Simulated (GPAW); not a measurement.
Two runs on LiCl (Fm-3m).

The database entry behind the starting cell differs from later determinations by our own check (0.1 to 0.3 % short, probably kX units), so it need not match the best structure at ambient conditions.

Symmetry: Fm-3m, No. 225, cubic system. Conventional cell: a = 5.130 Å, b = 5.130 Å, c = 5.130 Å, α = 90.00°, β = 90.00°, γ = 90.00°. Nearest to Li lie 6 Cl at 2.56 Å. Nearest to Cl lie 6 Li at 2.56 Å. Farther neighbours and most contacts between anions are not listed.

```xyz
2
Lattice="0.0000 2.5648 2.5648 2.5648 0.0000 2.5648 2.5648 2.5648 0.0000" Properties=species:S:1:pos:R:3 pbc="T T T"
Li    0.0000    0.0000    0.0000
Cl    2.5648    2.5648    2.5648
```

The cell and positions come from the Crystallography Open Database and are kept as given unless a step says otherwise.

The first (GPAW, G0W0 on LDA, PAW, 6×6×6 mesh, 107 bands, screening to 125 eV, Godby-Needs plasmon pole) moved the gap on the mesh from 5.99 eV to 8.66 eV.

Question: What gap does the second give (GPAW, G0W0 with rALDA vertex on LDA, PAW, 6×6×6 mesh, 49 bands, screening to 75 eV, Godby-Needs plasmon pole)?

8.66 eV, that is −0.01 eV from the first. 

These stock PAW sets were not made for GW.

In the G0W0 with rALDA vertex run levels were corrected at 1 k point alone, so a gap called «on the mesh» is the least over those, and an edge elsewhere would be missed.

Wall times in the study that this comes from, which may hold more runs than are used here (GPAW, LDA, LiCl, 2 atoms, k-mesh 6×6×6, cutoff 600 eV), all on 4 MPI ranks of Arm Neoverse V1, shared host:

| run | bands | screening cutoff | frequencies | wall time |
| --- | --- | --- | --- | --- |
| states at fixed density | 117 | – | – | 12 s |
| GW | 107 | 125 eV | plasmon pole | 2.4 min |
| GW | 49 | 75 eV | plasmon pole | 46 s |

Each time is that of one step. Some steps read the files of earlier runs, which need not all be listed here.

[Paths, hosts, dates, memory and timing lines, banners, echoed tables and standing remarks are left out of the program output.]

[Logs are printed without paths, hosts, clocks, repeated set-up lines and the standing remarks that a program may print on its own settings, such as how far it seeks lower states.]

[Runs of the session that timed out or met a known fault of the program may be left out.]

[Hosts, paths, dates, database ids (printed as entryN), source tags and the programs' standing remarks are cut or masked in the printed files.]
